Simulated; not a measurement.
# Simulated XPS, UPS and emission spectra of GeSb2Te4, part 2 of 2

What would valence photoemission of GeSb2Te4 look like, and what sets its shape?

DFT, PBE, plane-wave PAW, default files, scalar-relativistic (the session's first sound run).

So far. Step 2 (Self-consistent run, DOS and bands): The DOS rests on a finite mesh, so a small value at the Fermi level is uncertain. At the Fermi level the DOS is 0.42 states/eV a cell, and on the broadened curves Te 5p holds 51 % of the total there. Step 5 (With r²SCAN): Of the bands kept, 2 cross the Fermi level on this path.

### 6. Other settings

This step: DFT, PBE, plane-wave PAW, default files, scalar-relativistic; changed: scf.occupations.method = "tetrahedron_uncorrected", basis.ecutwfc = "450 eV".

Some settings are changed to see whether the read-outs move.

The input, input.yaml:

```yaml
crystal:
  lattice:
    - [2.1592890373, 1.246666107, 13.2280394098]
    - [-2.1592890373, 1.246666107, 13.2280394098]
    - [0.0, -2.4933322139, 13.2280394098]
  atoms:
    - { symbol: Te, position: [0.708972, 0.708972, 0.708972] }
    - { symbol: Te, position: [0.291028, 0.291028, 0.291028] }
    - { symbol: Te, position: [0.569683, 0.569683, 0.569683] }
    - { symbol: Te, position: [0.430317, 0.430317, 0.430317] }
    - { symbol: Sb, position: [0.859411, 0.859411, 0.859411] }
    - { symbol: Sb, position: [0.140589, 0.140589, 0.140589] }
    - { symbol: Ge, position: [0.0, 0.0, 0.0] }
kpoints:
  mp_grid: { grid: [10, 10, 10] }
scf:
  occupations: { method: tetrahedron_uncorrected }
  n_extra_bands: 18
hamiltonian:
  xc: pbe
  pseudopotentials: { kind: paw }
output:
  forces: true
  stress: true
  dos:
    projected: true
    de: 0.05
    e_range: [-30, 12]
    nscf_kmesh: { grid: [16, 16, 16] }
basis:
  ecutwfc: "450 eV"
```

Launch:

```
dft run input.yaml --threads 4 --pin off --max-ram 8192MiB --backend cpu --events-out ev --progress --plain --runs-dir out
```

It took 2.2 min on 4 threads of Arm Neoverse V1, shared host; peak memory 3 GiB; 8.7 min of CPU time.

Numbers from this step:

```yaml
free_energy: -45183.7374 eV
fermi_energy: 9.377 eV
pressure: -0.01267 GPa
share_of_occupied_states_in_no_projected_shell: 0.0038 of the occupied states in the window
dos_at_the_fermi_level: 0.4953 states/eV/cell
```

The two runs compared:

```tsv
quantity	this run	base run	difference
DOS at the Fermi level (states/eV/cell)	0.4953	0.422	0.0733
```

The free energy moves by 0.8 meV an atom against the base run, the DOS at the Fermi level from 0.42 to 0.50 states/eV.

### 7. Other settings

This step: DFT, revpbe, plane-wave PAW, default files, scalar-relativistic; changed: scf.mixing.preconditioner = "local_kerker", hamiltonian.xc = "revpbe".

Changes to input.yaml since step 6:

```diff
@@ -16,6 +16,7 @@
 scf:
-  occupations: { method: tetrahedron_uncorrected }
+  occupations: { method: fermi_dirac, width: 0.05 }
   n_extra_bands: 18
+  mixing: { preconditioner: local_kerker }
 hamiltonian:
-  xc: pbe
+  xc: revpbe
   pseudopotentials: { kind: paw }
@@ -29,3 +30 @@
     nscf_kmesh: { grid: [16, 16, 16] }
-basis:
-  ecutwfc: "450 eV"
```

Wall time 2.1 min (4 threads); peak memory 2.8 GiB; 8.3 min of CPU time.

Numbers from this step:

| Quantity | Value |
| --- | --- |
| free energy | -45225.3388 eV |
| energy at zero smearing | -45225.3309 eV |
| smearing term TS | 0.01578 eV |
| Fermi energy | 9.479 eV |
| pressure | 0.8962 GPa |
| share of occupied states in no projected shell | 0.0039 of the occupied states in the window |
| DOS at the Fermi level | 0.442 states/eV/cell |

The DOS has structure finer than the step of the table below, so its rows give means over 2 eV, whole bins alone (the curve runs from -30.0 to 6.22 eV). Peaks (eV: height): total -29.4: 176, -24.7: 100; Te 5p -3.3: 4.43, -1.3: 3.16, -0.9: 3.34, 0.5: 3.37; Te 5s -11.8: 4.33, -10.6: 6.82, -9.6: 1.49; Sb 5p 0.3: 1.83, 2.2: 2.19, 2.4: 2.06, 3.0: 2.09; Sb 5s -9.7: 4.51, -8.8: 1.66.

DOS against E, zero at the Fermi level; means over each step; 7 of 9 lines; values in states/eV/cell:

```tsv
E (eV)	total	Te 5p	Te 5s	Sb 5p	Sb 5s	Ge 4p	Ge 4s
-26	0	0	0	0	0	0	0
-24	5.00	8.0e-4	2.9e-4	3.1e-6	0	2.2e-5	0
-22	0	0	0	0	0	0	0
-20	0	0	0	0	0	0	0
-18	0	0	0	0	0	0	0
-16	0	0	0	0	0	0	0
-14	0.0987	0.00306	0.0655	0.00298	0.0237	0.00109	0.00232
-12	2.46	0.127	1.81	0.159	0.221	0.0558	0.0869
-10	2.56	0.174	1.38	0.112	0.754	0.102	0.0385
-8	1.68	0.302	0.199	0.0416	0.591	0.00437	0.536
-6	0.801	0.366	0.0638	0.232	0.0193	0.0289	0.0889
-4	4.78	3.10	0.0752	1.14	0.0847	0.321	0.0365
-2	4.60	2.74	0.141	0.973	0.112	0.539	0.0434
0	4.26	2.51	0.113	1.03	0.133	0.237	0.125
2	3.43	1.12	0.0785	1.24	0.0396	0.540	0.0274
4	5.10	1.23	0.0556	0.849	0.0104	0.951	0.00647
```

The two runs compared:

```tsv
quantity	this run	base run	difference
DOS at the Fermi level (states/eV/cell)	0.442	0.422	0.0200
```

### 8. Summary of results

* least gap on the mesh and the path: under 0.05 eV or none
* strongest listed peak within 13 eV of the zero, at 1486.7 eV: 10.7 eV binding, mostly Te 5s
* strongest listed peak within 13 eV of the zero, at 21.2 eV: 3.2 eV binding, mostly Te 5p
* PBE (2.7 min on 4 threads): no clear gap, highest Al Kα peak within 13 eV at 10.7 eV (Te 5s)
* PBEsol (2.5 min on 4 threads): no clear gap, highest Al Kα peak within 13 eV at 3.2 eV (Te 5p)
* r²SCAN (4.4 min on 4 threads): no clear gap, highest Al Kα peak within 13 eV at 3.5 eV (Te 5p)
* other settings (2.2 min on 4 threads): no clear gap, highest Al Kα peak within 13 eV at 3.2 eV (Te 5p)
* other settings #2 (2.1 min on 4 threads): no clear gap, highest Al Kα peak within 13 eV at 3.2 eV (Te 5p)

What this shows: GeSb2Te4 is without a gap at the base level, and its valence spectrum changes with photon energy as the shells' cross sections do. At 21.2 eV the valence spectrum has its highest listed peaks within 10.8 eV at 0.8 eV (Te 5p), 3.2 eV (Te 5p) and 3.9 eV (Te 5p). At 1486.7 eV the valence spectrum has its highest listed peaks within 13 eV at 0.8 eV (Te 5p), 3.2 eV (Te 5p), 9.7 eV (Sb 5s), 10.7 eV (Te 5s) and 11.8 eV (Te 5s), and the deeper Sb 4d line at 29.4 eV is higher still (without the spin–orbit splitting that a measurement shows). The shell named is the one with most of the intensity, cross sections included, not always the one with most states there. In the main run, from 1486.7 eV towards hard X-rays the Te 5s share grows by 23 points, as its cross section falls more slowly with photon energy than those of the shells it gains on. At 21.2 eV the area is led by Te 5p (75 %), at 9251.7 eV by Te 5s (29 %), since cross sections fall faster with photon energy for shells of higher angular momentum. Kohn–Sham levels aren't quasiparticle energies, so peak positions are approximate. Semilocal functionals underbind filled localised shells, so the Sb 4d and Ge 3d peak should lie deeper in a measurement, and spin–orbit coupling splits d and f lines of heavy atoms. Each run has its own recipe for the spectra (widths, photon energies, in some runs the light), so peak heights and places can differ between runs for that reason too. The structure comes from a computed Materials Project entry, not from a measurement. Spin–orbit coupling is left out, which matters for the heavy atoms here.

[Logs are printed without paths, hosts, clocks, repeated set-up lines and the standing remarks that a program may print on its own settings, such as how far it seeks lower states.]

[Hosts, paths, dates, database ids (printed as entryN), source tags and the programs' standing remarks are cut or masked in the printed files.]

[Maps of the electrostatic potential energy from the program leave out the sawtooth potential of an applied field or a dipole correction, so their vacuum need not be flat; work functions include it.]

[Peak lists hold at most the 14 tallest peaks of each spectrum; further lines can be left out.]
